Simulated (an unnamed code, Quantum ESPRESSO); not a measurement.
# PrZn (Pm-3m): what goes wrong in a phonon run

What do faulty inputs do to a phonon run on PrZn (Pm-3m)?

Method: DFT PBEsol, scalar-relativistic, plane waves, PseudoDojo norm-conserving, 4f in core pseudopotentials, in Quantum ESPRESSO 7.5.

Report form: the programs' logs are mostly left out.

## Step 1: Set-up

Symmetry: Pm-3m, No. 221, cubic system. The conventional cell has a = 3.644 Å, b = 3.644 Å, c = 3.644 Å, α = 90.00°, β = 90.00°, γ = 90.00°. Nearest to Pr lie 8 Zn at 3.16 Å. Zn has 8 Pr at 3.16 Å nearest. Farther neighbours are not listed.

## Step 2: Self-consistent run for the response

The response is built on this ground state, so it is converged far tighter than an energy would need. Occupations are smeared.

scf.in reads:

```
&control
   calculation = 'scf'
   prefix = 'x'
   outdir = './tmp'
   pseudo_dir = './pseudo'
   tprnfor = .true.
   tstress = .true.
/
&system
   ibrav = 1
   celldm(1) = 6.88551261
   nat = 2
   ntyp = 2
   ecutwfc = 76.0
   input_dft = 'pbesol'
   occupations = 'smearing'
   smearing = 'mv'
   degauss = 0.02
/
&electrons
   conv_thr = 1.0d-12
   mixing_beta = 0.7
   electron_maxstep = 100
/
ATOMIC_SPECIES
 Pr    140.9077  Pr.upf
 Zn     65.3800  Zn.upf
ATOMIC_POSITIONS crystal
 Pr     0.000000000   0.000000000   0.000000000
 Zn     0.500000000   0.500000000   0.500000000
K_POINTS automatic
 8 8 8 0 0 0
```

Run with:

```console
$ OMP_NUM_THREADS=1 mpirun -n 4 pw.x -nk 4 -in scf.in > scf.out
```

It took 12 s on 4 MPI ranks of Arm Neoverse V1, shared host; 49 s of CPU time.

Read from the output:

```
volume per atom   : 24.19 Å³
pressure          : -0.1970 GPa
gap on the k-mesh : 0 eV
```

The cell stands at -0.20 GPa, close enough for phonons.

## Step 3: Linear response at Γ

At q = 0 one unit cell holds all displacements; symmetry groups them into irreducible representations that are solved one by one. With smeared occupations no response to a homogeneous field can be asked.

ph.in reads:

```
phonons
&inputph
   prefix = 'x'
   outdir = './tmp'
   fildyn = 'g.dyn'
   tr2_ph = 1.0d-18
   alpha_mix(1) = 0.4
   nmix_ph = 8
/
0.000000000 0.000000000 0.000000000
```

Run with:

```console
$ OMP_NUM_THREADS=1 mpirun -n 4 ph.x -nk 4 -in ph.in > ph.out
```

It took 3.5 min on 4 MPI ranks; 14 min of CPU time.

Read from the output:

| Quantity | Value |
| --- | --- |
| largest acoustic frequency at the zone centre before the sum rule | -24.5 cm⁻¹ |
| highest optical zone-centre mode (no LO-TO term) | 120.3 cm⁻¹ |
| lowest optical zone-centre mode | 120.3 cm⁻¹ |

Optical modes; normalised displacements of the dynamical-matrix file. The modes at Γ (shares of kinetic energy by element, %):

```tsv
mode	frequency (cm⁻¹)	symmetry	Pr %	Zn %
1	120.3	T1u	37	63
2	120.3	T1u	37	63
3	120.3	T1u	37	63
```

Displacements in mode 2 (120.3 cm⁻¹), the largest set to 1:
```
Pr1  0.00  0.00 -0.52
Zn2  0.00  0.00  1.00
```

The acoustic modes at Γ come out as far as 24.5 cm⁻¹ from zero, where they should vanish, a sizeable error of basis and grid or of the response kernel of this functional.

## Step 4: Linear response at Γ: a field response of a metal

A fault is put into the input on purpose.

It starts from a fresh copy of the ground state of step 2.

Edit ph.in of step 3 so:

```diff
@@ -4,4 +4,5 @@
    outdir = './tmp'
-   fildyn = 'g.dyn'
+   fildyn = 'b.dyn'
    tr2_ph = 1.0d-18
+   epsil = .true.
    alpha_mix(1) = 0.4
```

Run time: 0.83 s. Hardware: 4 MPI ranks.

The program refused the input: “Error in routine phq_readin (1): no elec. field with metals”.

The fault: a field response of a metal.

A metal screens a static field, so ε∞ and Born charges aren't defined; the key has to go.

## Step 5: What came out

| Item | Value |
| --- | --- |
| A field response of a metal (ph.x) | refused: Error in routine phq_readin (1): no elec. field with metals |

An error message ends the chain for a field response of a metal.

[Host names and launcher messages were left out of these logs when they were recorded.]

[Logs are printed without paths, hosts, clocks, repeated set-up lines and the standing remarks that a program may print on its own settings, such as how far it seeks lower states.]

[Hosts, paths, dates, database ids (printed as entryN), source tags and the programs' standing remarks are cut or masked in the printed files.]
